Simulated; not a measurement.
## Band gap of WS2 (2H monolayer) from density functionals to GW

Wanted: a ladder of band gaps for WS2 (2H monolayer), cheapest first.

Method: density functionals, hybrids and G0W0, plane waves, PAW.

**Experimental background.**

- Gap 2.238 ± 0.003 eV: free-particle direct gap at K; magneto-absorption of Rydberg excitons; 4 K; monolayer (exfoliated monolayer encapsulated in hBN) (“Revealing exciton masses and dielectric properties of monolayer semiconductors with high magnetic fields”, 2019, pmc:6744484).

- Gap 2.27 eV: quasiparticle gap, capped by bilayer graphene, n=1 energy plus inferred exciton binding energy; reflectance contrast spectroscopy with empirical scaling; 70 K; monolayer (exfoliated monolayer covered with bilayer graphene) on fused silica (“Coulomb engineering of the bandgap and excitons in two-dimensional materials”, 2017, pmc:5418602).

- Gap 2.14 eV: transport (quasiparticle) gap of monolayer from electron and hole threshold voltage difference; ionic liquid gated FET transport; 240 K; monolayer (exfoliated monolayer on SiO2/Si covered by DEME-TFSI ionic liquid) (“Mono- and Bilayer WS2 Light-Emitting Transistors”, 2014, arxiv:1403.7551).

- Gap 1.93 eV: optical gap, neutral exciton PL peak; photoluminescence, 532 nm excitation; monolayer (CVD island on single-layer and bilayer graphene/SiC, ambient conditions) on graphene on 6H-SiC(0001) (“Nanoscale patterning of quasiparticle band alignment”, 2019, arxiv:1903.05345).

- Gap 1.89 eV: excitonic (optical) gap of the WS2 layer from PL; photoluminescence, 532 nm excitation; monolayer (WS2 layer in CVD-grown ReS2/WS2 bilayer on SiO2/Si) (“Twinned growth behaviour of two-dimensional materials”, 2016, pmc:5187448).

This is a selection; 30 further reports are not listed.

This is a report of a sequence of runs, with most program output left out.

## (1) The structure

The cell holds 3 atoms: 1 W and 2 S. Cell: a = 3.159 Å, b = 3.159 Å, c = 29.500 Å, α = 90.0°, β = 90.0°, γ = 120.0°. Vacuum lies along c.

The structure was relaxed with PBE-D3(BJ). At the settings of the band run the largest force is still 0.10 eV/Å. The runs that relaxed it are not among those shown. Spin-orbit coupling is left out unless a step names it. The default PAW set here is soft_2. Its files were made with PBE. The Coulomb interaction is cut off across the vacuum.

## (2) PBE on the 9×9×1 mesh

Levels along a band path, at the cheap level, show where the edges lie and whether the meshes to come will hold them.

This step: DFT, PBE, plane waves, PAW.

Input file input.yaml:

```yaml
crystal:
  lattice:
    - [3.1593966215, 0.0, 0.0]
    - [-1.5796983107, 2.7361177348, 0.0]
    - [0.0, 0.0, 29.5]
  atoms:
    - { symbol: W, position: [0.3333333333, 0.6666666667, 0.5] }
    - { symbol: S, position: [0.6666666667, 0.3333333333, 0.5534272555] }
    - { symbol: S, position: [0.6666666667, 0.3333333333, 0.4465727445] }
  periodic: [true, true, false]
kpoints:
  mp_grid: { grid: [9, 9, 1] }
  band_path:
    path:
      - [0, 0, 0]
      - [0.5, 0, 0]
      - [0.3333333333333, 0.3333333333333, 0]
      - [0, 0, 0]
    npoints: 10
hamiltonian:
  xc: pbe
scf:
  occupations: { method: fermi_dirac, width: 0.02 }
  n_extra_bands: 5
output:
  eigenvalues: true
  forces: true
  stress: true
  write_density: true
  write_potential: true
  elf: true
  volumetric_format: npy
```

The run is started by

```console
dft run input.yaml --threads 3 --pin off --max-ram 92160MiB --backend cuda --events-out ev --progress --plain --runs-dir out --devices 1 --max-vram 13GiB
```

Run time: 4.6 s. Hardware: 1 × NVIDIA H100 80GB HBM3 (shared by 6 runs) with 3 threads of AMD EPYC 7R13 (Zen 3), shared host; peak memory 0.98 GiB.

Numbers from this step:

```
filled bands                    : 13
gap                             : 1.920 eV
valence top at                  : K
conduction bottom at            : K
least direct gap                : 1.920 eV
cell height                     : 29.5 Å
thickness between outer atoms   : 3.152 Å
ionisation potential (top face) : 5.686 eV
electron affinity (top face)    : 3.766 eV
```

The gap is direct, at (0.333, 0.333, 0.000).

## (3) PBE+SOC on the 9×9×1 mesh

The many-body steps leave out spin-orbit coupling, so its effect is taken from a two-component run, with twice the bands.

This step: DFT, PBE with spin-orbit coupling, plane waves, PAW.

input.yaml, the sections that differ from step 2:

```yaml
kpoints:
  mp_grid: { grid: [9, 9, 1] }
  band_path:
    path: [[0.0, 0.0, 0.0], [0.5, 0.0, 0.0], [0.3333333333, 0.3333333333, 0.0]]
    npoints: 1
scf:
  occupations: { method: fixed }
  n_extra_bands: 10
magnetization:
  noncollinear: true
  spin_orbit: true
output:
  eigenvalues: true
  forces: true
  stress: true
# crystal, hamiltonian: as in step 2
```

Elapsed: 10 s, on 1 × NVIDIA H100 80GB HBM3 (shared by 6 runs) with 3 threads; peak memory 1 GiB.

This step gave:

| Property | Result |
| --- | --- |
| gap | 1.661 eV |
| valence top at | K |
| conduction bottom at | K |
| least direct gap | 1.661 eV |
| cell height | 29.5 Å |
| thickness between outer atoms | 3.152 Å |
| ionisation potential (top face) | 5.467 eV |
| electron affinity (top face) | 3.806 eV |

The gap stands −0.26 eV against PBE.

## (4) HSE06 on the 9×9×1 mesh

The screened hybrid is the usual rung above semilocal functionals: a quarter of exact exchange, cut off beyond a few ångström.

This step: DFT, HSE06, plane waves, PAW.

input.yaml, as its differences from that of step 3:

```diff
@@ -16,12 +16,7 @@
 hamiltonian:
-  xc: pbe
+  xc: hse06
 scf:
   occupations: { method: fixed }
-  n_extra_bands: 10
-magnetization:
-  noncollinear: true
-  spin_orbit: true
+  n_extra_bands: 5
 output:
   eigenvalues: true
-  forces: true
-  stress: true
```

Run time: 21 s. Hardware: 1 × NVIDIA H100 80GB HBM3 (shared by 6 runs) with 3 threads; peak memory 1.6 GiB.

Numbers from this step:

| Quantity | Value |
| --- | --- |
| gap | 2.415 eV |
| valence top at | K |
| conduction bottom at | K |
| least direct gap | 2.415 eV |
| ionisation potential (top face) | 6.091 eV |
| electron affinity (top face) | 3.676 eV |

The gap stands +0.50 eV against PBE.

## (5) G0W0@PBE, 9×9×1 mesh, 339 empty bands, screening to 70 eV

G0W0 replaces the xc potential by the self-energy, built once from these orbitals. Only a window of levels is corrected, while the sums run over the empty bands that the input names.

This step: G0W0 on PBE, plane waves, PAW.

input.yaml, as its differences from that of step 4:

```diff
@@ -12,11 +12,12 @@
   mp_grid: { grid: [9, 9, 1] }
-  band_path:
-    path: [[0.0, 0.0, 0.0], [0.5, 0.0, 0.0], [0.3333333333, 0.3333333333, 0.0]]
-    npoints: 1
 hamiltonian:
-  xc: hse06
+  xc: pbe
 scf:
   occupations: { method: fixed }
-  n_extra_bands: 5
-output:
-  eigenvalues: true
+  convergence: { dr2_threshold: 1.0e-10 }
+gw:
+  n_empty_bands: 339
+  ecut_chi: 70.0
+  qp_bands: [v2, c2]
+  qp_kpoints: band_edges
+  screening: { model: contour_deformation }
```

Elapsed: 31 s, on 1 × NVIDIA H100 80GB HBM3 (shared by 6 runs) with 3 threads; peak memory 1.7 GiB.

This step gave:

```yaml
bands_summed: 352
plane_waves_in_the_screening_matrix: 329
g0w0_gap_on_the_mesh: 2.747 eV
k_of_the_valence_top: 0.3333, 0.3333, 0
k_of_the_conduction_bottom: 0.3333, 0.3333, 0
starting_gap_on_the_mesh: 1.920 eV
least_direct_g0w0_gap_on_the_computed_points: 2.747 eV
```

The gap on the mesh goes from 1.92 eV to 2.75 eV, a correction of +0.83 eV. Between the two edge states, bare exchange in place of the xc potential would open the gap by 4.74 eV, and correlation takes back 3.92 eV.

## (6) Gap and cost by level

Times are wall times on 1 × NVIDIA H100 80GB HBM3 (shared by 6 runs) with 3 threads of AMD EPYC 7R13 (Zen 3), shared host, good to a factor of about two. G0W0 rows are gaps on the mesh, lowered by the amount that the mesh misses the start's edges, a rough step that assumes the same correction there, and left as they are where G0W0 moved an edge. Each GW time includes its own self-consistent start, and the row with a band path holds that path's cost.

| level | mesh | empty bands, cutoff | gap (eV) | least direct gap (eV) | time |
| --- | --- | --- | --- | --- | --- |
| PBE | 9×9×1 | - | 1.92 | 1.92 | 4.6 s |
| PBE+SOC | 9×9×1 | - | 1.66 | 1.66 | 10 s |
| HSE06 | 9×9×1 | - | 2.42 | 2.42 | 21 s |
| G0W0@PBE | 9×9×1 | 339, 70 eV | 2.75 | - | 31 s |

## (7) What came out

| Property | Result |
| --- | --- |
| PBE | 1.92 eV |
| PBE+SOC | 1.66 eV |
| HSE06 | 2.42 eV |
| G0W0@PBE | 2.75 eV (352 bands) |
| how G0W0 is read | gap on the mesh, lowered by the amount that the mesh misses the start's edges, a rough step that assumes the same correction there |
| known limits | not at the basis limit; coarse mesh for a sheet; no spin-orbit coupling |

What this shows: The lowest rung within 0.25 eV of the measured gap is HSE06 (2.16 eV with the spin-orbit change added). Of the functionals, HSE06 lies nearest G0W0@PBE (−0.33 eV). Spin-orbit coupling changes the PBE gap by −0.26 eV; only rows marked SOC hold it. Against experiment, by G0W0@PBE: the direct gap of 2.75 eV lies +0.51 eV from the measured 2.238 ± 0.003 eV (electronic, 4 K, encapsulated, 2019); the gap of 2.75 eV lies +0.48 eV from the measured 2.27 eV (electronic, 70 K, on fused silica, 2017); the gap of 2.75 eV lies +0.61 eV from the measured 2.14 eV (transport, 240 K, 2014); the direct gap of 2.75 eV lies +0.82 eV from the measured 1.93 eV (exciton, on graphene on 6H-SiC(0001), 2019); the direct gap of 2.75 eV lies +0.86 eV from the measured 1.89 eV (exciton, 2016). An exciton line or allowed optical edge lies below the quasiparticle gap by the binding energy; a forbidden edge can push the onset above it. The computed sheet is free-standing; a substrate or cover screens it further and lowers both gap and binding, while the exciton line moves little. Against 2.24 eV, the median of the reports other than exciton lines (an optical edge can lie above the fundamental gap where that is forbidden), the errors run, with the spin-orbit change of −0.26 eV added to the rows that lack it: HSE06 −0.08, G0W0@PBE +0.25, PBE −0.58, PBE+SOC −0.58 eV. The calculation has static nuclei and no excitons; a measured gap holds zero-point and thermal motion, which mostly lowers it. With atoms this heavy the missing spin-orbit coupling can matter too. Bands and cutoff are finite, so the gap is not at the basis limit. The miss can reach some tenths of an eV and take either sign; the mesh is an error of its own. The mesh in the plane is coarse for a sheet; gap and any exciton binding can still move on denser ones.

[Paths, hosts, dates, memory and timing lines, banners, echoed tables and standing remarks are left out of the program output.]

[Logs are printed without paths, hosts, clocks, repeated set-up lines and the standing remarks that a program may print on its own settings, such as how far it seeks lower states.]

[Runs of the session that timed out or met a known fault of the program may be left out.]

[Cells called generated may have been cut or substituted from an entry of the Crystallography Open Database or the Materials Project.]

[Hosts, paths, dates, database ids (printed as entryN), source tags and the programs' standing remarks are cut or masked in the printed files.]
